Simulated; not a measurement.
# Hf_Ca in CaO (Fm-3m), charge +2

Wanted: the geometry of Hf_Ca at charge +2 in CaO (Fm-3m), and the states that it brings. We take a cell of 54 host atoms with 1 Ca taken out and 1 Hf put in.

Main program and level: unnamed code; plane-wave PAW DFT, r2SCAN; relaxation and single points of a defect supercell at fixed charge in a uniform background.

**1. Set-up**

The cell holds 54 atoms: 26 Ca, 27 O and 1 Hf. Its edges and angles: a = 10.173 Å, b = 10.173 Å, c = 10.173 Å, α = 60.0°, β = 60.0°, γ = 60.0°. It derives from CaO (space group Fm-3m). Nearest the centre at fractional (0.667, 0.667, 0.333): Hf51 at 0.00 Å, O32 at 2.40 Å, O28 at 2.40 Å, O44 at 2.40 Å, O34 at 2.40 Å, O46 at 2.40 Å, O50 at 2.40 Å, Ca45 at 3.39 Å. The cell carries charge +2.

Coordinates:

```xyz
54
Lattice="0.0000 7.1931 7.1931 7.1931 0.0000 7.1931 7.1931 7.1931 0.0000" Properties=species:S:1:pos:R:3 pbc="T T T"
Ca    0.0000    0.0000    0.0000
O     2.3977    2.3977    2.3977
Ca    2.3977    2.3977    0.0000
O     4.7954    4.7954    2.3977
Ca    4.7954    4.7954    0.0000
O     7.1931    7.1931    2.3977
Ca    2.3977    0.0000    2.3977
O     4.7954    2.3977    4.7954
Ca    4.7954    2.3977    2.3977
O     7.1931    4.7954    4.7954
Ca    7.1931    4.7954    2.3977
O     9.5908    7.1931    4.7954
Ca    4.7954    0.0000    4.7954
O     7.1931    2.3977    7.1931
Ca    7.1931    2.3977    4.7954
O     9.5908    4.7954    7.1931
Ca    9.5908    4.7954    4.7954
O    11.9885    7.1931    7.1931
Ca    0.0000    2.3977    2.3977
O     2.3977    4.7954    4.7954
Ca    2.3977    4.7954    2.3977
O     4.7954    7.1931    4.7954
Ca    4.7954    7.1931    2.3977
O     7.1931    9.5908    4.7954
Ca    2.3977    2.3977    4.7954
O     4.7954    4.7954    7.1931
Ca    4.7954    4.7954    4.7954
O     7.1931    7.1931    7.1931
Ca    7.1931    7.1931    4.7954
O     9.5908    9.5908    7.1931
Ca    4.7954    2.3977    7.1931
O     7.1931    4.7954    9.5908
Ca    7.1931    4.7954    7.1931
O     9.5908    7.1931    9.5908
Ca    9.5908    7.1931    7.1931
O    11.9885    9.5908    9.5908
Ca    0.0000    4.7954    4.7954
O     2.3977    7.1931    7.1931
Ca    2.3977    7.1931    4.7954
O     4.7954    9.5908    7.1931
Ca    4.7954    9.5908    4.7954
O     7.1931   11.9885    7.1931
Ca    2.3977    4.7954    7.1931
O     4.7954    7.1931    9.5908
Ca    4.7954    7.1931    7.1931
O     7.1931    9.5908    9.5908
Ca    7.1931    9.5908    7.1931
O     9.5908   11.9885    9.5908
Ca    4.7954    4.7954    9.5908
O     7.1931    7.1931   11.9885
Hf    7.1931    7.1931    9.5908
O     9.5908    9.5908   11.9885
Ca    9.5908    9.5908    9.5908
O    11.9885   11.9885   11.9885
```

Screening for the image-charge correction: ε∞ = 3.85, ε0 = 16.67, computed on the host (DFPT, PBEsol, on the r2SCAN cell), and a cell off the functional's own equilibrium shifts the ionic part.

The cell's shortest repeat is 10.2 Å.

**2. Geometry, r2SCAN**

Each atom starts 0.05 Å or so off its site in a random direction: a symmetric start keeps its symmetry, and would miss off-centre moves and Jahn–Teller distortions. Forces are taken at one point at (¼, ¼, ¼). The cell holds 2 electrons fewer than the neutral one, with a uniform background that keeps it neutral on the whole.

The input, qp2.relax/input.yaml:

```yaml
crystal:
  lattice:
    - [0.0, 2.39769239, 2.39769239]
    - [2.39769239, 0.0, 2.39769239]
    - [2.39769239, 2.39769239, 0.0]
  atoms:
    - { symbol: Ca, position: [0.0, 0.0, 0.0] }
    - { symbol: O, position: [0.5, 0.5, 0.5] }
  supercell: [3, 3, 3]
  defects: [{ substitution: { at: 50, symbol: Hf } }]
total_charge: 2
basis:
  ecutwfc: 500
  xc_grid: 2
hamiltonian:
  xc: r2scan
  pseudopotentials: { kind: paw, paw: { folder: soft_1 } }
kpoints:
  mp_grid: { grid: [1, 1, 1], shift: [0.25, 0.25, 0.25] }
scf:
  occupations: { method: fixed }
  max_iter: 60
output:
  forces: true
  charged_corrections: { epsilon: 3.85, static_epsilon: 16.67 }
relax:
  f_tol: 0.02
  max_steps: 80
  random_displacement: { amplitude: 0.05, seed: 2868 }
checkpoint:
  write: "../qp2.relax.run"
  compress: false
  write_wavefunctions: true
  write_every: 100000
```

Started as:

```console
$ dft run input.yaml --threads 4 --pin off --max-ram 15073MiB --backend cpu --events-out ev --progress --plain --runs-dir out
```

Numbers of over 12 decimals in the logs are rounded to 6 here.

The log of the run:

```text
[... repeated set-up lines and file paths are left out, and long positions are rounded to six places ...]
Engine: dft, aarch64-unknown-linux-gnu
Pseudopotentials: kind: paw
Pseudopotential: Ca, paw, valence charge 10, recommended cutoff 500 eV (meta_gga), soft_1/Ca.paw
Pseudopotential: O, paw, valence charge 6, recommended cutoff 500 eV (meta_gga), soft_1/O.paw
Pseudopotential: Hf, paw, valence charge 26, recommended cutoff 500 eV (meta_gga), soft_1/Hf.paw
Functional definition: r2SCAN
  parameter k0 = 0.174
  parameter k1 = 0.065
  parameter a1 = 4.9479
  exchange = r2scan_x(k0 = k0, k1 = k1, a1 = a1)
  correlation = r2scan_c
Crystal: 54 atoms, lattice volume = 744.345 Å³
Basis set: ecut = 500 eV, 18883 PW (Γ), exchange–correlation on 150×150×150 points (8 copies of the dense FFT grid, shifted against one another)
Bands: 277, of which v1, the nominal top of the filled ones, is band 223 counted from 1 (222 counted from 0)
Symmetry: 1 space group operations
k-points: 1
Non-local potential: Ca, projectors of the file, l = 0: 3, l = 1: 2, l = 2: 2
Non-local potential: O, projectors of the file, l = 0: 2, l = 1: 2, l = 2: 1
Non-local potential: Hf, projectors of the file, l = 0: 3, l = 1: 2, l = 2: 2, l = 3: 3
PAW form: soft (Blöchl's): semilocal exchange-correlation on the pseudo side does not see the compensation charge
PAW frozen core: Ca, regenerated for the run's functional (the file was generated under x = pbe(κ = 0.804, μ = 0.219515), c = pbe(β = 0.066725))
PAW frozen core: O, regenerated for the run's functional (the file was generated under x = pbe(κ = 0.804, μ = 0.219515), c = pbe(β = 0.066725))
PAW frozen core: Hf, regenerated for the run's functional (the file was generated under x = pbe(κ = 0.804, μ = 0.219515), c = pbe(β = 0.066725))
PAW one-centre angular grid: Ca, 302 points (default); XC on 160 Gauss nodes
PAW one-centre angular grid: O, 302 points (default); XC on 160 Gauss nodes
PAW one-centre angular grid: Hf, 974 points (default); XC on 224 Gauss nodes
Initial density: superposition of atomic densities (chi_scale 0.1, normalization cell, long waves kept (reshape's long-wave potential 0.16 eV rms))
Initial wavefunctions: pseudopotential atomic-orbital guess
Functional: x = r2scan, c = r2scan; τ floored in thin density (d = 2e-4 eV/Å³)
SCF iter   1: F=—  HF=-78577.076173 eV  |F-HF|=—  |Δ(HF+E_count)|=         —  Δρ=8.99e-2  dr2=5.35e1  dr2_τ=1.30e0  ethr=3.10e-3  ⟨swp⟩=5.0  Hψ=850  notcnv=0  defer=51
preconditioner: auto → Resta (q_TF=auto, 2.505 Å⁻¹)  ε∞=3.2  [insulator: Δε(μ)=2.117 eV  Ē_g=18.004 eV  n_scr=180 (ndim 8)  ℏωp=26.7 eV  f_vac=0.000  ε∞_Penn≈3.2]
SCF iter   2: F=—  HF=-78570.407677 eV  |F-HF|=—  |Δ(HF+E_count)|=    6.67e0  Δρ=3.85e-2  dr2=1.32e1  dr2_τ=1.69e0  ethr=3.10e-3  ⟨swp⟩=3.0  Hψ=531  notcnv=0  defer=48
SCF iter   3: F=—  HF=-78569.458662 eV  |F-HF|=—  |Δ(HF+E_count)|=   9.49e-1  Δρ=1.93e-2  dr2=2.81e0  dr2_τ=2.45e-1  ethr=2.97e-3  ⟨swp⟩=3.0  Hψ=351  notcnv=0  defer=51
SCF iter   4: F=—  HF=-78570.299603 eV  |F-HF|=—  |Δ(HF+E_count)|=   8.41e-1  Δρ=8.79e-3  dr2=5.73e-1  dr2_τ=4.16e-2  ethr=6.30e-4  ⟨swp⟩=2.0  Hψ=524  notcnv=0  defer=51
SCF iter   5: F=—  HF=-78570.302476 eV  |F-HF|=—  |Δ(HF+E_count)|=   2.87e-3  Δρ=3.16e-3  dr2=8.17e-2  dr2_τ=1.10e-2  ethr=1.28e-4  ⟨swp⟩=4.0  Hψ=432  notcnv=0  defer=52
SCF iter   6: F=—  HF=-78570.292611 eV  |F-HF|=—  |Δ(HF+E_count)|=   9.86e-3  Δρ=6.23e-4  dr2=2.28e-3  dr2_τ=2.01e-4  ethr=1.83e-5  ⟨swp⟩=3.0  Hψ=457  notcnv=0  defer=52
SCF iter   7: F=—  HF=-78570.295781 eV  |F-HF|=—  |Δ(HF+E_count)|=   3.17e-3  Δρ=1.55e-4  dr2=1.23e-4  dr2_τ=1.74e-5  ethr=5.11e-7  ⟨swp⟩=2.0  Hψ=523  notcnv=0  defer=52
SCF iter   8: F=—  HF=-78570.295835 eV  |F-HF|=—  |Δ(HF+E_count)|=   5.44e-5  Δρ=1.16e-4  dr2=7.75e-5  dr2_τ=8.80e-6  ethr=2.76e-8  ⟨swp⟩=2.0  Hψ=453  notcnv=0  defer=52
SCF iter   9: F=-78570.295820 eV  HF=-78570.295821 eV  |F-HF|=1.20e-6  |Δ(HF+E_count)|=   1.40e-5  Δρ=1.86e-5  dr2=2.08e-6  dr2_τ=3.01e-7  ethr=2.24e-9  ⟨swp⟩=2.0  Hψ=957  notcnv=0
SCF 1 converged in 9 iterations: F = -78570.295820 eV  dr2 = 2.08e-6
  greatest PAW one-centre occupation: 0.999 electrons in one spin orbital (limit 2), on the Hf atom at site 50 (counted from 0), in its partial waves of l = 3
relax step   1: F+E_penalty+E_count = -78570.29581988 eV  Δ(F+E_penalty+E_count) = +0.000e0 eV  max|allowed force component| = 3.592e0 eV/Å  Δτ_max = 0.0000 Å  (9 SCF iters, dr2 threshold 1.00e-5 eV, accepted)
[... the SCF cycles and remarks between the steps are left out from here to the last step ...]
relax step   2: F+E_penalty+E_count = -78573.60390631 eV  Δ(F+E_penalty+E_count) = -3.308e0 eV  max|allowed force component| = 1.154e0 eV/Å  Δτ_max = 0.1949 Å  (6 SCF iters, dr2 threshold 1.00e-4 eV, accepted)
relax step   3: F+E_penalty+E_count = -78574.07878987 eV  Δ(F+E_penalty+E_count) = -4.749e-1 eV  max|allowed force component| = 2.532e-1 eV/Å  Δτ_max = 0.0961 Å  (6 SCF iters, dr2 threshold 8.33e-5 eV, accepted)
relax step   4: F+E_penalty+E_count = -78574.09709027 eV  Δ(F+E_penalty+E_count) = -1.830e-2 eV  max|allowed force component| = 5.318e-3 eV/Å  Δτ_max = 0.0190 Å  (6 SCF iters, dr2 threshold 4.01e-6 eV, accepted)
iter 1 solved again at ethr=1.68e-10 eV; its pass at ethr=3.10e-3 eV (dr2=7.48e-7 eV) is discarded
SCF iter   1: F=—  HF=-78574.097091 eV  |F-HF|=—  |Δ(HF+E_count)|=         —  Δρ=1.19e-5  dr2=7.49e-7  dr2_τ=1.08e-7  ethr=1.68e-10  ⟨swp⟩=1.0  Hψ=683  notcnv=0  defer=48
SCF iter   2: F=—  HF=-78574.097091 eV  |F-HF|=—  |Δ(HF+E_count)|=   6.26e-8  Δρ=5.55e-6  dr2=1.53e-7  dr2_τ=3.24e-8  ethr=1.68e-10  ⟨swp⟩=2.0  Hψ=452  notcnv=0  defer=48
SCF iter   3: F=-78574.097091 eV  HF=-78574.097091 eV  |F-HF|=2.11e-8  |Δ(HF+E_count)|=   3.51e-8  Δρ=3.15e-6  dr2=5.50e-8  dr2_τ=5.95e-9  ethr=2.24e-11  ⟨swp⟩=3.0  Hψ=727  notcnv=0
SCF 5 converged in 3 iterations: F = -78574.097091 eV  dr2 = 5.50e-8
relax step   5: F+E_penalty+E_count = -78574.09709070 eV  Δ(F+E_penalty+E_count) = -4.362e-7 eV  max|allowed force component| = 5.075e-3 eV/Å  Δτ_max = 0.0000 Å  (3 SCF iters, accepted)
NSCF: frozen V_eff on 1 k-points
the band table was solved once a step of the walk had ended and its energy, with any forces and stress, was formed, with the checks that follow a solve (1254 applications of the Hamiltonian). They found nothing against the state; [...]
iter 1 solved again at ethr=1.23e-11 eV; its pass at ethr=3.10e-3 eV (dr2=5.50e-8 eV) is discarded
SCF iter   1: F=—  HF=-78574.097091 eV  |F-HF|=—  |Δ(HF+E_count)|=         —  Δρ=3.15e-6  dr2=5.50e-8  dr2_τ=5.95e-9  ethr=1.23e-11  ⟨swp⟩=2.0  Hψ=799  notcnv=0
SCF iter   2: F=-78574.097091 eV  HF=-78574.097091 eV  |F-HF|=1.00e-8  |Δ(HF+E_count)|=   1.85e-8  Δρ=1.90e-6  dr2=2.20e-8  dr2_τ=2.06e-9  ethr=1.23e-11  ⟨swp⟩=3.0  Hψ=713  notcnv=0
SCF 6 converged in 2 iterations: F = -78574.097091 eV  dr2 = 2.20e-8
NSCF: frozen V_eff on 1 k-points
the band table was solved once a step of the walk had ended and its energy, with any forces and stress, was formed, with the checks that follow a solve (893 applications of the Hamiltonian). They found nothing against the state; [...]
SCF converged after 2 iterations
Free energy (F): -78574.097091 eV
Harris-Foulkes:  -78574.097091 eV  (|F-HF|=1.00e-8)
Internal energy: -78574.097091 eV  (E = F + TS)
E sigma→0 (E₀):  -78574.097091 eV
Fermi energy:    7.639427 eV
--- Per-component energies (eV) ---
  E_band       = -3090.153851
  E_kinetic    = 11636.780695
  E_local      = -32621.680600  (includes V_loc(G=0)·N_el)
  E_nonlocal   = 3780.838824
  E_hartree    = 12246.430638
  E_xc         = -5509.235923
  E_vxc        = -7767.721919  (∫ρ·V_xc dr)
  E_paw        = -34814.986991  (= ΣΔE_a)
  E_vpaw       = -3085.802846  (= ΣTr[D̂ρ^β])
  E_aug_tail   = 0.007458  (compensation charges beyond the density's cutoff)
  E_vtau       = 474.563077  (kinetic-family band-sum trace: ∫τ·v_τ [+ j·A + Jᵃ·Aᵃ] dr)
  E_ewald      = -33285.973031
  E_core_change = -6.278160  (= ΣΔE_core)
  E_smearing   = -0.000000  (= −TS)
  E_closure    = 0.000000  (closes the sum)
  E_deformation_potential = 39.006133  (in the stress; not in F)
  Σ components = -78574.097091   (vs F -78574.097091, Δ=0.00e0)
--- Forces (eV/Å), atoms counted from 1 ---
  atom   1  Ca    -0.00056334    -0.00044498    -0.00401205
  atom   2  O      0.00016022    -0.00065961     0.00013868
  [... 25 atoms left out ...]
  atom  28  O      0.00002872     0.00254256    -0.00121112
  [... 3 atoms left out ...]
  atom  32  O      0.00225645    -0.00277931     0.00171040
  [... 1 atom left out ...]
  atom  34  O      0.00323493    -0.00069911     0.00046509
  atom  35  Ca    -0.00314096     0.00018328     0.00242836
  [... 8 atoms left out ...]
  atom  44  O     -0.00196348     0.00144704    -0.00042386
  atom  45  Ca     0.00147753     0.00025757     0.00278992
  atom  46  O     -0.00076007     0.00384547    -0.00120568
  [... 2 atoms left out ...]
  atom  49  Ca     0.00277247     0.00312844    -0.00013789
  atom  50  O      0.00090477    -0.00226038     0.00415302
  atom  51  Hf    -0.00071476     0.00109481    -0.00027122
  [... 3 atoms left out ...]
  max |Σ_I F_I| component: 1.06e-2 eV/Å
--- Charged-cell corrections in eV (Makov–Payne, q = +2.000 e, ε = 16.670) ---
  F (periodic)     = -78574.097091  (uncorrected; the corrections below are reported, never added to it)
  E_corr1          = +0.550589  (monopole, q²α_M/2εL)
  F Makov-Payne    = -78573.546501  (F + E_corr1; no measured alignment; for a localised charge, not one spread in a band: unchecked)
  no potential alignment in this run, which stands beside a crystal: run the host's input off dft write-host-input, and read the two finished runs by dft place-levels (neither reads a slab, a wire or a sheet, whose cell leaves a vacuum)
--- Band table (eV) ---
  k-point 0: bands = ["-54.2221", "-31.4594", "-31.4206", "-31.4193", [... 269 left out ...] "16.0129", "16.0130", "16.0957", "16.1456"]
--- Relaxed structure (5 steps of the walk, 5 accepted, 0 SCFs on fresh bases) ---
  F+E_penalty+E_count = -78574.09709070 eV   max|allowed force component| = 5.075e-3 eV/Å
  atoms:
    - { symbol: Ca, position: [0.001843, 0.001709, -0.001717] }
    - { symbol: O, position: [0.166860, 0.166720, 0.165475] }
    [... 25 atoms left out ...]
    - { symbol: O, position: [0.517747, 0.517667, 0.482359] }
    [... 3 atoms left out ...]
    - { symbol: O, position: [0.517792, 0.815757, 0.184231] }
    [... 1 atom left out ...]
    - { symbol: O, position: [0.517750, 0.815712, 0.482312] }
    - { symbol: Ca, position: [0.331149, 0.666718, 0.668969] }
    [... 8 atoms left out ...]
    - { symbol: O, position: [0.815908, 0.517667, 0.184217] }
    - { symbol: Ca, position: [0.666774, 0.331030, 0.333255] }
    - { symbol: O, position: [0.815848, 0.517631, 0.482306] }
    [... 2 atoms left out ...]
    - { symbol: Ca, position: [0.666803, 0.666684, -0.002422] }
    - { symbol: O, position: [0.815866, 0.815689, 0.184237] }
    - { symbol: Hf, position: [0.666808, 0.666713, 0.333269] }
    [... 3 atoms left out ...]
```

It took 79 s on 4 threads of Arm Neoverse V2, shared host; peak memory 2 GiB; 5 min of CPU time.

Relaxation path:

```csv
step,energy less that of the first step (eV),largest force component (eV/Å)
1,0.0000,3.5923
2,-3.3081,1.1543
3,-3.7830,0.2532
4,-3.8013,0.0053
5,-3.8013,0.0051
```

The atoms that moved most (Å, from the sites as typed, ahead of the random displacement):

```
atom      dx      dy      dz  length
 O50   0.000   0.000  -0.254   0.254
 O34  -0.254   0.000   0.000   0.254
 O46   0.000  -0.254   0.000   0.254
 O32   0.000   0.254   0.000   0.254
 O44   0.253   0.000   0.000   0.253
 O28   0.000   0.000   0.253   0.253
Ca33   0.000  -0.017  -0.017   0.024
Ca49  -0.017  -0.017   0.000   0.024
```

The largest force component ends at 0.0051 eV/Å, within the tolerance of 0.02 eV/Å. The energy fell by 3.80 eV, counted from the randomly displaced start.

Neighbours of Hf51 at the end:

```csv
atom,distance (Å)
O50,2.144
O34,2.144
O32,2.144
O46,2.144
O44,2.144
O28,2.144
Ca21,3.415
Ca37,3.415
Ca9,3.415
Ca35,3.415
Ca13,3.415
Ca47,3.415
Ca45,3.415
Ca49,3.415
Ca33,3.415
Ca53,3.415
```

(Part 1 of 2 ends here.)

[Logs are printed without paths, hosts, clocks, repeated set-up lines and the standing remarks that a program may print on its own settings, such as how far it seeks lower states.]

[Hosts, paths, dates, database ids (printed as entryN), source tags and the programs' standing remarks are cut or masked in the printed files.]

[A defect's name tells the site on which it was built; relaxed atoms can leave that site.]

[For some hosts the program warned that the k-mesh of the response run may be too coarse for force constants and the static dielectric constant; such warnings are not shown here.]
